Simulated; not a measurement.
# Zn_Si in Si3N4 (P6_3/m), charge 0, part 2 of 2

One charge state (0) of a substitutional impurity in Si3N4 (P6_3/m), run in a cell of 126 host atoms with 1 Si taken out and 1 Zn put in.

Plane-wave PAW DFT, PBEsol; relaxation and single points of a defect supercell.

So far: The starting structure; Relaxation, PBEsol.

## Step 3: Single point on the relaxed structure

Level of this step: plane-wave PAW DFT, PBEsol; single point of a neutral defect supercell on the structure relaxed with PBEsol; PAW set soft_1.

The relaxed structure is kept and the sampling changed to a 2×2×2 shifted mesh. This run also reports how far each state near the gap is spread, and the spin density at the nuclei.

The sampling is now a 2×2×2 shifted mesh.

Contents of q0_M2.point/input.yaml:

```yaml
crystal:
  checkpoint: "../q0_M2.relax.run"
  host: checkpoint
basis:
  ecutwfc: 420
  xc_grid: 2
hamiltonian:
  xc: pbesol
  pseudopotentials: { kind: paw, paw: { folder: soft_1 }, xc_functional: pbe }
kpoints:
  mp_grid: { grid: [2, 2, 2], shift: [0.5, 0.5, 0.5] }
magnetization:
  spin_polarized: true
  initial_magnetization: 2
  spin_locking: { lock_magnetization: hard }
scf:
  occupations: { method: fermi_dirac, width: 0.01 }
  max_iter: 100
output:
  forces: true
  eigenvalues: true
  charged_corrections:
    epsilon: [4.29, 4.29, 4.37]
    static_epsilon: [8.29, 8.29, 8.25]
    defect_position: [0.352834, 0.473222, 0.583333]
  eigenstates: { localisation: true }
  populations: true
  efg: {}
  band_densities: [{ bands: [v1, v1] }, { bands: [c1, c1] }]
  write_density: true
  write_potential: true
  volumetric_format: npy
  elf: true
checkpoint:
  read: "../q0_M2.relax.run"
  write: "../q0_M2.point.run"
  compress: false
  write_wavefunctions: false
  write_every: 100000
```

Launch:

```bash
dft run input.yaml --threads 4 --pin off --max-ram 15073MiB --backend cpu --events-out ev --progress --plain --runs-dir out
```

Numbers of over 12 decimals in the logs are rounded to 6 here.

Log:

```text
[...]
crystal.checkpoint: the structure is that of <dir>, a `relax` run, at its step 7: its result, under pbesol at a charge of 0 e; 126 atoms read, 0 with a starting moment; crystal.structure_sha256 for this input is
[...]
Crystal: 126 atoms, lattice volume = 1318.628 Å³
Basis set: ecut = 420 eV, 25805 PW (Γ), exchange–correlation on 180×180×120 points (8 copies of the dense FFT grid, shifted against one another)
Bands: 419, of which v1, the nominal top of the filled ones, is band 292 counted from 1 (291 counted from 0)
Symmetry: 1 space group operations
[...]
k-points: 4 of 8 (time reversal used)
[...]
Stability of the state it starts from, as read at its close in the collinear treatment: not read negative (Ritz values of 1 − χ₀K, real part plus size of imaginary part, from 1.0 to 1.2, by its mixing steps under no symmetry); [...]
Starting moments: Σ|m| = 2 μB on 126 of 126 sites; this step starts from the density that it was given
[...]
iter 1 solved again at ethr=8.03e-6 eV; its pass at ethr=3.10e-3 eV (dr2=4.69e-2 eV) is discarded
[...]
SCF iter  11: F=-63617.531024 eV  HF=-63617.531024 eV  |F-HF|=2.76e-9  |Δ(HF+E_count)|=   5.84e-9  Δρ=2.89e-7 (↑1.96e-7 ↓2.89e-7)  dr2=4.08e-9  dr2_m=1.41e-10  M=2.000 μB ∫|m|=2.151 μB  ethr=7.74e-12  ⟨swp⟩=8.0  Hψ=16441  notcnv=0
SCF 1 converged in 11 iterations: F = -63617.531024 eV  dr2 = 4.08e-9
[...]
SCF converged after 11 iterations
[...]
Magnetization: 2.0000 μB (293.0000 up, 291.0000 down)
Absolute magnetization: 2.1542 μB (∫|ρ↑−ρ↓|, with the PAW one-centre terms)
[...]
Per-site moments (μB) at R_I (Å): [(-5.4354752710346826e-5, 0.712788), (0.000147793, 0.689915), (-3.2397725911992444e-5, 0.711705), [... 123 left out ...]
Free energy (F): -63617.531024 eV
[...]
Internal energy: -63617.530961 eV  (E = F + TS)
E sigma→0 (E₀):  -63617.530993 eV
Entropy (-TS):   -0.000063 eV (-0.001 meV/atom)
Fermi energy:    8.047636 (↑ 10.325410, ↓ 8.017536) eV
[...]
--- Forces (eV/Å), atoms counted from 1 ---
  atom   1  Si     0.01766453    -0.01748521    -0.00718343
  atom   2  Si     0.01948540     0.00148092     0.02291256
  [... 41 atoms left out ...]
  atom  44  Zn    -0.01283711    -0.01504216     0.00380035
  [... 7 atoms left out ...]
  atom  52  Si    -0.01504369     0.09642751    -0.01906080
  [... 3 atoms left out ...]
  atom  56  Si    -0.08402902    -0.03285680    -0.01079986
  [... 5 atoms left out ...]
  atom  62  N      0.03043715    -0.04557860     0.00254641
  [... 4 atoms left out ...]
  atom  67  N     -0.04158904    -0.01412942     0.00944369
  [... 3 atoms left out ...]
  atom  71  N     -0.00694459     0.04946088    -0.02453404
  [... 14 atoms left out ...]
  atom  86  Si     0.02037490     0.01640990    -0.04980960
  [... 4 atoms left out ...]
  atom  91  Si     0.07168266     0.02851756    -0.10181760
  [... 21 atoms left out ...]
  atom 113  N     -0.03123070     0.05782739     0.03097472
  [... 13 atoms left out ...]
  max |Σ_I F_I| component: 2.04e-5 eV/Å
--- PAW observables at the nuclei: V_zz in 10²¹ V/m², potentials from the cell's mean, atoms counted from 1 ---
  [... 2 lines on atoms farther from the defect left out ...]
  atom   2  Si V_zz =    -2.234292   η = 0.3606   by run symmetry: allowed
            electrostatic potential = -1360.209474 V   contact ρ = 12820.617739 e/Å³   contact ρ_s (e/Å³): all electrons -0.085019, valence -0.083214
  [... 82 lines on atoms farther from the defect left out ...]
  atom  44  Zn V_zz =    +1.524644   η = 0.9722   by run symmetry: allowed
[...]
atom  52  Si V_zz =    -1.010316   η = 0.6292   by run symmetry: allowed
[...]
atom  56  Si V_zz =    +1.280150   η = 0.9403   by run symmetry: allowed
[...]
atom  62  N  V_zz =    +4.190443   η = 0.9250   by run symmetry: allowed
[...]
atom  67  N  V_zz =    -2.788033   η = 0.0682   by run symmetry: allowed
[...]
atom  71  N  V_zz =    -2.073524   η = 0.4455   by run symmetry: allowed
[...]
atom  86  Si V_zz =    -2.201452   η = 0.3755   by run symmetry: allowed
[...]
atom  91  Si V_zz =    -2.036908   η = 0.5938   by run symmetry: allowed
[...]
atom 113  N  V_zz =    -2.033179   η = 0.4556   by run symmetry: allowed
[...]
--- Band table (eV; the first three rows and the last of 8) ---
[...]
[... further k-points left out ...]
--- Löwdin populations: 126 sites ---
  site symbol       q [e]    m [muB]
     0     Si      2.6422    -0.0005
     1     Si      2.6674    -0.0049
  [... 41 atoms left out ...]
    43     Zn     10.4476     0.0341
  [... 7 atoms left out ...]
    51     Si      2.6507    -0.0063
  [... 3 atoms left out ...]
    55     Si      2.6531    -0.0081
  [... 5 atoms left out ...]
    61      N      5.8924     0.4908
  [... 4 atoms left out ...]
    66      N      5.9882     0.2352
  [... 3 atoms left out ...]
    70      N      6.0264     0.1557
  [... 14 atoms left out ...]
    85     Si      2.6674    -0.0050
  [... 4 atoms left out ...]
    90     Si      2.6549    -0.0065
  [... 21 atoms left out ...]
   112      N      6.0247     0.1603
  [... 13 atoms left out ...]
  spilling = 0.014054 (of n_electrons = 584.000000)
--- Band densities, each state counted as filled ---
  window                                       electrons  max residual (eV)  cut levels
  bands: [v1, v1]                    1.000000 + 1.000000             7.5e-5           0
  bands: [c1, c1]                    1.000000 + 1.000000             7.1e-5           0
```

The job ended after 11 min (4 threads of Arm Neoverse V1, shared host; peak memory 10 GiB; 42 min of CPU time).

Under PBEsol at a 2×2×2 shifted mesh the largest force component on this structure is 0.10 eV/Å, so it isn't at rest in these settings.

From eigenstates.tsv, first k-point; energies on the run's zero. The participation number counts the atoms that a state is spread over, of 126; bands count from 0.

```csv
spin,band,energy (eV),occupation,participation,largest share on,share
down,285,7.636,1.00,19.1,N108,0.12
down,286,7.673,1.00,47.5,N113,0.07
down,287,7.729,1.00,36.7,N64,0.06
down,288,7.796,1.00,42.0,N24,0.05
down,289,7.864,1.00,27.4,N71,0.12
down,290,7.942,1.00,19.1,N67,0.13
down,291,8.090,0.00,14.6,N67,0.19
down,292,8.164,0.00,6.9,N62,0.34
down,293,12.653,0.00,92.4,Si3,0.02
down,294,12.738,0.00,111.7,Si53,0.02
down,295,12.767,0.00,92.7,Si100,0.03
up,287,7.636,1.00,43.7,N67,0.06
up,288,7.681,1.00,36.2,N66,0.07
up,289,7.722,1.00,42.2,N103,0.05
up,290,7.784,1.00,33.6,N71,0.11
up,291,7.844,1.00,45.0,N113,0.06
up,292,7.899,1.00,31.8,N67,0.08
up,293,12.647,0.00,92.3,Si3,0.02
up,294,12.730,0.00,111.6,Si53,0.02
up,295,12.762,0.00,93.3,Si100,0.03
up,296,12.923,0.00,83.8,Si92,0.02
up,297,12.961,0.00,84.4,Si4,0.03
```

Under PBEsol at the first k-point of a 2×2×2 shifted mesh, the highest filled state is spin down, spread over 19 of 126 atoms, and the lowest empty one, 0.15 eV above it, is spin down, spread over 15 of 126 atoms.

Valence electrons by atom (Löwdin), nearest atoms first, with the excess over far atoms of the same element, which can also hold differences between inequivalent host sites (the log counts sites from 0):

```csv
atom,distance from the centre (Å),electrons,excess
Zn44,0.03,10.448,-
N67,1.90,5.988,0.085
N62,1.90,5.892,-0.010
N113,1.91,6.025,0.122
N71,1.91,6.026,0.124
Si86,2.90,2.667,0.025
Si2,2.91,2.667,0.025
Si56,3.06,2.653,0.010
```

The largest moments in the atoms' spheres: N62 0.31, N67 0.14, N113 0.10, N71 0.09, N104 0.08, N20 0.07 μB.

Isotropic hyperfine couplings from the contact spin densities (Fermi contact term with core polarisation, no dipolar part), the largest:

```csv
atom,isotope,distance from the centre (Å),contact spin density (e/Å³),A (MHz)
Zn44,67Zn,0.03,-0.654,-13.6
Si52,29Si,3.08,-0.148,9.7
Si56,29Si,3.06,-0.144,9.5
Si86,29Si,2.90,-0.0866,5.7
Si2,29Si,2.91,-0.0850,5.6
N62,14N,1.90,0.219,5.2
Si49,29Si,3.10,-0.0703,4.6
Si91,29Si,3.10,-0.0698,4.6
Si89,29Si,3.10,-0.0602,4.0
Si47,29Si,3.10,-0.0590,3.9
```

Spin density in the ab plane at fractional z = 0.583, through the centre, with atoms of Si and Zn and N within 0.45 Å of it.

Values in e/Å³, 13 rows by 16 columns, each cell a mean:
```
0.00 0.00 0.00 0.00 0.00 0.00 0.00 0.00 0.00 0.00 0.00 0.00 0.00 0.00 0.00 0.00
0.00 0.00 0.00 0.00 0.00 0.00 0.00 0.00 0.00 0.00 0.00 0.00 0.00 0.00 0.00 0.00
0.00 0.00 0.00 0.00 0.00 0.00 0.00 0.00 0.00 0.01 0.00 0.00 0.00 0.00 0.01 0.00
0.00 0.00 0.00 0.00 0.00 0.00 0.00 0.00 0.02 0.00 0.00 0.00 0.00 0.00 0.00 0.00
0.00 0.00 0.00 0.00 0.00 0.00 0.00 0.00 0.00 0.00 0.00 0.00 0.00 0.00 0.00 0.00
0.00 0.00 0.00 0.00 0.01 0.00 0.00 0.00 0.00 0.00 0.00 0.00 0.00 0.00 0.00 0.00
0.00 0.00 0.00 0.14 0.04 0.08 0.04 0.00 0.00 0.00 0.00 0.00 0.00 0.00 0.00 0.00
0.00 0.00 0.10 0.06 0.00 0.01 0.00 0.00 0.00 0.01 0.00 0.00 0.00 0.01 0.01 0.00
0.00 0.00 0.01 0.00 0.01 0.10 0.00 0.00 0.00 0.00 0.00 0.00 0.00 0.00 0.00 0.00
0.00 0.00 0.00 0.00 0.00 0.02 0.00 0.00 0.00 0.00 0.00 0.00 0.00 0.00 0.00 0.00
0.00 0.00 0.00 0.00 0.00 0.00 0.00 0.00 0.00 0.00 0.00 0.00 0.00 0.00 0.00 0.00
0.00 0.00 0.00 0.00 0.00 0.00 0.00 0.00 0.00 0.00 0.00 0.00 0.00 0.00 0.01 0.00
0.00 0.00 0.00 0.00 0.00 0.00 0.00 0.00 0.00 0.00 0.00 0.00 0.00 0.00 0.00 0.00
```
Columns run along a (13.2 Å), rows up along b (13.2 Å). Atoms in or near the plane, at fractional coordinates: Si at (0.02, 0.81), Zn at (0.36, 0.48), Si at (0.69, 0.14), Si at (0.19, 0.21), Si at (0.53, 0.88), Si at (0.86, 0.55), Si at (0.12, 0.65), Si at (0.46, 0.31), Si at (0.79, 0.98), N at (0.00, 0.67), N at (0.33, 0.32), N at (0.67, 0.00), N at (0.20, 0.45), N at (0.55, 0.12) and more.

ELF in the ab plane at fractional z = 0.583, through the centre, with atoms of Si and Zn and N within 0.45 Å of it. It is the smooth field of the valence electrons, not physical close to the nuclei.

Values, 13 rows by 16 columns, each cell a mean:
```
0.03 0.08 0.14 0.08 0.05 0.06 0.03 0.09 0.16 0.71 0.63 0.59 0.25 0.18 0.06 0.07
0.19 0.22 0.09 0.21 0.42 0.28 0.07 0.22 0.27 0.43 0.20 0.13 0.15 0.17 0.54 0.60
0.29 0.20 0.26 0.64 0.61 0.39 0.07 0.35 0.70 0.75 0.38 0.03 0.16 0.61 0.55 0.67
0.74 0.49 0.54 0.78 0.58 0.10 0.11 0.66 0.62 0.52 0.10 0.06 0.23 0.68 0.51 0.54
0.62 0.46 0.23 0.20 0.04 0.01 0.05 0.22 0.24 0.07 0.07 0.05 0.05 0.12 0.38 0.66
0.25 0.20 0.14 0.18 0.27 0.12 0.13 0.10 0.04 0.15 0.20 0.07 0.14 0.23 0.38 0.43
0.06 0.09 0.46 0.63 0.53 0.05 0.07 0.11 0.48 0.61 0.64 0.09 0.19 0.48 0.74 0.51
0.04 0.23 0.68 0.62 0.26 0.21 0.32 0.29 0.79 0.65 0.42 0.04 0.41 0.69 0.55 0.37
0.05 0.10 0.32 0.21 0.55 0.56 0.76 0.31 0.44 0.25 0.03 0.04 0.33 0.52 0.29 0.06
0.06 0.05 0.17 0.32 0.79 0.61 0.37 0.22 0.12 0.15 0.13 0.09 0.09 0.05 0.04 0.09
0.21 0.14 0.24 0.46 0.40 0.09 0.10 0.13 0.47 0.75 0.50 0.20 0.20 0.17 0.56 0.63
0.11 0.17 0.67 0.58 0.68 0.09 0.05 0.45 0.56 0.70 0.44 0.47 0.18 0.63 0.53 0.68
0.02 0.37 0.74 0.57 0.21 0.06 0.06 0.35 0.48 0.35 0.61 0.71 0.40 0.59 0.55 0.20
```
Columns run along a (13.2 Å), rows up along b (13.2 Å). Atoms in or near the plane, at fractional coordinates: Si at (0.02, 0.81), Zn at (0.36, 0.48), Si at (0.69, 0.14), Si at (0.19, 0.21), Si at (0.53, 0.88), Si at (0.86, 0.55), Si at (0.12, 0.65), Si at (0.46, 0.31), Si at (0.79, 0.98), N at (0.00, 0.67), N at (0.33, 0.32), N at (0.67, 0.00), N at (0.20, 0.45), N at (0.55, 0.12) and more.

Valence density in the ab plane at fractional z = 0.583, through the centre, with atoms of Si and Zn and N within 0.45 Å of it. It is the smooth field of the valence electrons, not physical close to the nuclei.

Ten steps, logarithmic in the rise over the least value, from '0' (0 e/Å³) to '9' (27 e/Å³), each cell a mean:
```
0000011000000000000012345432101100000
0000000000000000001112332211111000000
0111100000111000111011110001110001111
1111100023321100111122210000000133322
0011001345531000012344320000012455432
2221012455410000013555310000013454321
4432123332100000023543100000012221113
5532112210000000012221000000000000135
5421011100000000000000000000000001345
2111111000000000000000000000001112333
0011100000000122100000111000011101111
0000011232224763100013332100111122210
0000124554248973100245542000011344321
0000135543246531002355421000012455420
0000123321123322112333100000013454200
0000011001245542111210000000012221000
0000000012455532101100000000000000000
0000001112343211111000000000000000000
1000111012211001110001110011100000111
1001111122100000001233321111100012332
1000112343210000013455421011100135542
0000124554200000124554321221101355431
0000135542100000112321123432112333200
0000123211000000000001245543211211000
```
Columns run along a (13.2 Å), rows up along b (13.2 Å). Atoms in or near the plane, at fractional coordinates: Si at (0.02, 0.81), Zn at (0.36, 0.48), Si at (0.69, 0.14), Si at (0.19, 0.21), Si at (0.53, 0.88), Si at (0.86, 0.55), Si at (0.12, 0.65), Si at (0.46, 0.31), Si at (0.79, 0.98), N at (0.00, 0.67), N at (0.33, 0.32), N at (0.67, 0.00), N at (0.20, 0.45), N at (0.55, 0.12) and more.

## Step 4: Outcome

* charge: 0
* total moment: 2.00 μB, locked in the input
* energy gained in the first finished relaxation of this state as set up: 6.21 eV, from the randomly displaced start
* largest displacement from the ideal sites: 0.17 Å
* neighbours of Zn44: N 1.89, N 1.89, N 1.92, N 1.92, Si 2.91, Si 2.91 Å
* move of Zn44 off its site: 0.04 Å
* highest filled state at the first k-point: spin down, spread over 19 of 126 atoms
* lowest empty state at the first k-point: 0.15 eV above it, spin down, spread over 15 of 126 atoms
* largest moment in an atom's sphere: 0.31 μB on N62
* largest contact hyperfine coupling: -13.6 MHz (67Zn, Zn44)

**Reading.** At charge 0 the cell relaxes by 6.21 eV from its start (a figure that depends in part on that start) in its first finished relaxation; after the last one (PBEsol) atoms stand up to 0.17 Å from the ideal sites; at the first k-point the highest filled state is spread over 19 of 126 atoms and the lowest empty one lies 0.15 eV above it. place-levels (PBEsol) holds charge 0 at 2 μB (lowest) and 0 μB (0.08 eV over the lowest), and puts (+1/0) at -0.04 eV (with band filling) and (0/−1) at 0.21 eV above the valence top, with a gap of 4.19 eV. The energy fell by 6.209 eV from the randomly displaced start; against the sites as typed, N67 ends farthest off, by 0.17 Å. What this leaves open: the images are only 8.7 Å apart; PBEsol makes the gap too small and tends to spread out bound carriers; force components of up to 0.10 eV/Å remain in a run at the final settings.

[Logs are printed without paths, hosts, clocks, repeated set-up lines and the standing remarks that a program may print on its own settings, such as how far it seeks lower states.]

[Hosts, paths, dates, database ids (printed as entryN), source tags and the programs' standing remarks are cut or masked in the printed files.]

[A defect's name tells the site on which it was built; relaxed atoms can leave that site.]

[For some hosts the program warned that the k-mesh of the response run may be too coarse for force constants and the static dielectric constant; such warnings are not shown here.]
